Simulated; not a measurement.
# Collinear magnetic orders of NiO

Wanted: the moments of NiO and the energy of each order that was tried.

Main program and level: unnamed code; PBEsol with U = 6 eV on Ni d; plane-wave spin-polarised DFT, collinear, PAW, self-consistent single point; PAW set soft_1.

Most raw output is cut from this account.

## Step 1: The starting structure

It takes space group Fm-3m (No. 225, cubic). The conventional cell has a = 4.172 Å, b = 4.172 Å, c = 4.172 Å, α = 90.00°, β = 90.00°, γ = 90.00°. Nearest to Ni lie 6 O at 2.09 Å. O has 6 Ni at 2.09 Å nearest. Farther neighbours and most contacts between anions are not listed.

## Step 2: Order 1, typed as ferro +

The density is converged from the given moments; the state reached depends on that start.

All moments start parallel, the simplest order.

The input, input.yaml:

```yaml
crystal:
  lattice:
    - [0.0, 2.0859016414, 2.0859016414]
    - [2.0859016414, 0.0, 2.0859016414]
    - [2.0859016414, 2.0859016414, 0.0]
  atoms:
    - { symbol: Ni, position: [0.0, 0.0, 0.0], spin: 2.0 }
    - { symbol: O, position: [0.5, 0.5, 0.5] }
magnetization:
  spin_polarized: true
kpoints:
  mp_grid: { grid: [12, 12, 12] }
hamiltonian:
  xc: pbesol
  hubbard:
    sites: [{ species: Ni, l: d, u_eff: 6.0 }]
    projectors: ortho-atomic
  pseudopotentials: { kind: paw, paw: { folder: soft_1 }, xc_functional: pbe }
scf:
  occupations: { method: fermi_dirac, width: 0.05 }
checkpoint:
  write: ground.run
  compress: false
  write_wavefunctions: false
  write_every: 100000
```

The run is started by

```console
$ dft run input.yaml --threads 4 --pin off --max-ram 8192MiB --backend cpu --events-out ev --progress --plain --runs-dir out
```

Elapsed: 4.2 s, on 4 threads of Intel Xeon Platinum 8488C (Sapphire Rapids), shared host; peak memory 0.61 GiB.

Site moment by atom:

| atom | site moment (μB) |
| --- | --- |
| Ni1 | 1.70 |
| O2 | 0.22 |

The run ends ferromagnetic, with moments up to 1.70 μB.

## Step 3: Run 2 (antiferro q=(0,1/2,1/2) +−)

Wavevectors q are in fractions of the reciprocal vectors of the first cell as typed.

Now an order with opposed moments, at the same cutoff and smearing.

To compare like with like, the orbital state of the lowest run so far is carried over.

The cell is doubled to 4 atoms to hold this order.

The input, input.yaml:

```yaml
crystal:
  lattice:
    - [0.0, 2.0859016414, 2.0859016414]
    - [4.1718032828, 0.0, 4.1718032828]
    - [4.1718032828, 2.0859016414, 2.0859016414]
  atoms:
    - { symbol: Ni, position: [0.0, 0.0, 0.0], spin: 2.0 }
    - { symbol: Ni, position: [0.0, 0.5, 0.0], spin: -2.0 }
    - { symbol: O, position: [0.5, 0.0, 0.5] }
    - { symbol: O, position: [0.5, 0.5, 0.5] }
magnetization:
  spin_polarized: true
kpoints:
  mp_grid: { grid: [12, 6, 12] }
hamiltonian:
  xc: pbesol
  hubbard:
    occupation_matrices:
      a0_more:
        matrix:
          - [0.9978, 0.0, 0.0, 0.0, 0.0]
          - [0.0, 0.998, 0.0, 0.0, 0.0]
          - [0.0, 0.0, 0.998, 0.0, 0.0]
          - [0.0, 0.0, 0.0, 0.9978, 0.0]
          - [0.0, 0.0, 0.0, 0.0, 0.998]
      a0_less:
        matrix:
          - [0.1598, 0.0, 0.0, 0.0, 0.0]
          - [0.0, 0.9967, 0.0, 0.0, 0.0]
          - [0.0, 0.0, 0.9967, 0.0, 0.0]
          - [0.0, 0.0, 0.0, 0.1598, 0.0]
          - [0.0, 0.0, 0.0, 0.0, 0.9967]
    sites:
      - { site: 0, l: d, u_eff: 6.0, starting_ns: [{ spin: up, occupation_matrix: a0_more }, { spin: down, occupation_matrix: a0_less }] }
      - { site: 1, l: d, u_eff: 6.0, starting_ns: [{ spin: up, occupation_matrix: a0_less }, { spin: down, occupation_matrix: a0_more }] }
    projectors: ortho-atomic
  pseudopotentials: { kind: paw, paw: { folder: soft_1 }, xc_functional: pbe }
scf:
  occupations: { method: fermi_dirac, width: 0.05 }
  lower_state_search: "off"
checkpoint:
  write: ground.run
  compress: false
  write_wavefunctions: false
  write_every: 100000
output:
  write_density: true
  write_potential: true
  elf: true
  volumetric_format: npy
```

Wall time 3.5 s (4 threads); peak memory 0.56 GiB.

Site moment by atom:

| atom | site moment (μB) |
| --- | --- |
| Ni1 | 1.71 |
| Ni2 | -1.71 |
| O3 | -0.08 |
| O4 | 0.08 |

The run ends antiferromagnetic, with moments up to 1.71 μB, 6.66 meV an atom above the first run in free energy.

## Step 4: Start 3: antiferro q=(0,0,1/2) +−

A self-consistent run from these starting moments shows which magnetic state they lead to.

The shells start from the occupation matrices of the lowest run so far, in the hope that the orders share one orbital state.

The cell is doubled to 4 atoms to hold this order.

This run holds the same structure in another cell (b 5.900 → 2.950 Å, c 5.109 → 5.900 Å, α 30.0 → 60.0°, β 54.7 → 60.0°).

input.yaml, the sections that differ from step 3:

```yaml
crystal:
  lattice:
    - [0.0, 2.0859016414, 2.0859016414]
    - [2.0859016414, 0.0, 2.0859016414]
    - [4.1718032828, 4.1718032828, 0.0]
  atoms:
    - { symbol: Ni, position: [0.0, 0.0, 0.0], spin: 2.0 }
    - { symbol: Ni, position: [0.0, 0.0, 0.5], spin: -2.0 }
    - { symbol: O, position: [0.5, 0.5, 0.25] }
    - { symbol: O, position: [0.5, 0.5, 0.75] }
kpoints:
  mp_grid: { grid: [12, 12, 6] }
# magnetization, hamiltonian, scf, checkpoint: as in step 3
# output: removed
```

Wall time 2.8 s (4 threads); peak memory 0.54 GiB; 9.1 s of CPU time.

Site moment by atom:

| atom | site moment (μB) |
| --- | --- |
| Ni1 | 1.64 |
| Ni2 | -1.64 |
| O3 | 0.00 |
| O4 | 0.00 |

The run ends antiferromagnetic, with moments up to 1.64 μB, 59.1 meV an atom below the first run in free energy.

## Step 5: Order 4, typed as ferro +

An open shell under U can end in several orbital states, so this order is run again from the occupation matrices of the lowest run so far.

The input, input.yaml:

```yaml
crystal:
  lattice:
    - [0.0, 2.0859016414, 2.0859016414]
    - [2.0859016414, 0.0, 2.0859016414]
    - [2.0859016414, 2.0859016414, 0.0]
  atoms:
    - { symbol: Ni, position: [0.0, 0.0, 0.0], spin: 2.0 }
    - { symbol: O, position: [0.5, 0.5, 0.5] }
magnetization:
  spin_polarized: true
kpoints:
  mp_grid: { grid: [12, 12, 12] }
hamiltonian:
  xc: pbesol
  hubbard:
    occupation_matrices:
      a0_more:
        matrix:
          - [0.9945, 0.0, 0.0, 0.0, 0.0]
          - [0.0, 0.998, 0.0, 0.0, 0.0]
          - [0.0, 0.0, 0.998, 0.0, 0.0]
          - [0.0, 0.0, 0.0, 0.9945, 0.0]
          - [0.0, 0.0, 0.0, 0.0, 0.998]
      a0_less:
        matrix:
          - [0.1849, -0.0001, -0.0001, 0.0, 0.0002]
          - [-0.0001, 0.9965, 0.0, -0.0002, 0.0]
          - [-0.0001, 0.0, 0.9965, 0.0002, 0.0]
          - [0.0, -0.0002, 0.0002, 0.1849, 0.0]
          - [0.0002, 0.0, 0.0, 0.0, 0.9965]
    sites:
      - { site: 0, l: d, u_eff: 6.0, starting_ns: [{ spin: up, occupation_matrix: a0_more }, { spin: down, occupation_matrix: a0_less }] }
    projectors: ortho-atomic
  pseudopotentials: { kind: paw, paw: { folder: soft_1 }, xc_functional: pbe }
scf:
  occupations: { method: fermi_dirac, width: 0.05 }
  lower_state_search: "off"
checkpoint:
  write: ground.run
  compress: false
  write_wavefunctions: false
  write_every: 100000
```

The job ended after 6.7 s (4 threads; peak memory 0.61 GiB).

The run ends ferromagnetic, with moments up to 1.70 μB.

It ends on the same state as the earlier run of this order.

## Step 6: Run 5 (antiferro q=(0,1/2,1/2) +−)

The same order again, its shells started from the orbital state of the lowest run.

Changes to input.yaml since step 5:

```diff
@@ -3,6 +3,8 @@
     - [0.0, 2.0859016414, 2.0859016414]
-    - [2.0859016414, 0.0, 2.0859016414]
-    - [2.0859016414, 2.0859016414, 0.0]
+    - [4.1718032828, 0.0, 4.1718032828]
+    - [4.1718032828, 2.0859016414, 2.0859016414]
   atoms:
     - { symbol: Ni, position: [0.0, 0.0, 0.0], spin: 2.0 }
+    - { symbol: Ni, position: [0.0, 0.5, 0.0], spin: -2.0 }
+    - { symbol: O, position: [0.5, 0.0, 0.5] }
     - { symbol: O, position: [0.5, 0.5, 0.5] }
@@ -11,3 +13,3 @@
 kpoints:
-  mp_grid: { grid: [12, 12, 12] }
+  mp_grid: { grid: [12, 6, 12] }
 hamiltonian:
@@ -32,2 +34,3 @@
       - { site: 0, l: d, u_eff: 6.0, starting_ns: [{ spin: up, occupation_matrix: a0_more }, { spin: down, occupation_matrix: a0_less }] }
+      - { site: 1, l: d, u_eff: 6.0, starting_ns: [{ spin: up, occupation_matrix: a0_less }, { spin: down, occupation_matrix: a0_more }] }
     projectors: ortho-atomic
```

It took 9.9 s on 4 threads; peak memory 1 GiB; 36 s of CPU time.

The run ends antiferromagnetic, with moments up to 1.71 μB, 6.62 meV an atom above the first run in free energy.

It ends on the same state as the earlier run of this order.

## Step 7: Ranking

Lowest of the starts tried; no proof of the ground state. Ranking, by row:

| typed order | final state | order kept | energy over the lowest (meV an atom) | energy (meV a magnetic atom) | largest moment (μB) | net moment (μB a cell) | atoms |
| --- | --- | --- | --- | --- | --- | --- | --- |
| antiferro q=(0,0,1/2) +- | antiferromagnetic | yes | 0 | 0 | 1.638 | 0 | 4 |
| ferro + | ferromagnetic | yes | 59.13 | 118.3 | 1.705 | 2 | 2 |
| antiferro q=(0,1/2,1/2) +- | antiferromagnetic | yes | 65.79 | 131.6 | 1.714 | 0 | 4 |

## Step 8: Check by the couplings

Couplings from a run on the lowest state (constrained moments), for some of the shells:

| pair | distance (Å) | mean J (meV) | range within the shell (meV) |
| --- | --- | --- | --- |
| Ni–Ni | 2.95 | 0.646 | 0.14 |
| Ni–Ni | 4.17 | -9.40 | 0 |
| Ni–Ni | 5.11 | 0.0130 | 0 |
| Ni–Ni | 5.90 | -0.253 | 0 |
| Ni–Ni | 6.60 | -0.0175 | 0.0071 |
| Ni–Ni | 7.23 | -0.0109 | 0 |
| Ni–Ni | 7.80 | -7.2e-4 | 0 |
| Ni–Ni | 8.34 | 0.196 | 0 |

With E = −Σ J e·e over ordered pairs, summed pair by pair out to 8.85 Å, the orders cost (meV a magnetic atom):

| typed order | self-consistent | from the couplings |
| --- | --- | --- |
| antiferro q=(0,0,1/2) +- | 0.0 | 0.0 |
| ferro + | 118.3 | 106.3 |
| antiferro q=(0,1/2,1/2) +- | 131.6 | 116.2 |

## Step 9: Results

```json
{"lowest state found": "antiferromagnetic (typed antiferro q=(0,0,1/2) +−)", "largest site moment in that state": "1.64 μB", "net moment a cell in that state": "0 μB", "next state": "ferromagnetic, 118 meV a magnetic atom higher"}
```

What this shows: Of the runs that finished, the antiferromagnetic state from the start «antiferro q=(0,0,1/2) +−» lies lowest, with moments up to 1.64 μB, 118 meV a magnetic atom below the next, a ferromagnetic state. The moments on Ni change by no more than 5 % between the orders, so they keep their size. The couplings rank the orders as the self-consistent runs do; the largest miss is 15.4 meV, on an order at 132 meV.

Caveats: Only the starts of this study were tried, which is no proof of the ground state: further patterns and wavevectors are not in the ranking. The cell is a database entry; whether it is the phase that this substance takes at low temperature was not checked, so the results belong to this structure alone. The program's own search for lower states was off in the run that this rests on.

[Logs and program files are shortened in this print: banners, set-up blocks, solver, clock and traceback lines can be left out without a mark of their own.]

[Logs are printed without paths, hosts, clocks, repeated set-up lines and the standing remarks that a program may print on its own settings, such as how far it seeks lower states.]

[Hosts, paths, dates, database ids (printed as entryN), source tags and the programs' standing remarks are cut or masked in the printed files.]

[Where a cell is said to come from a database of computed structures, the database is the Materials Project.]
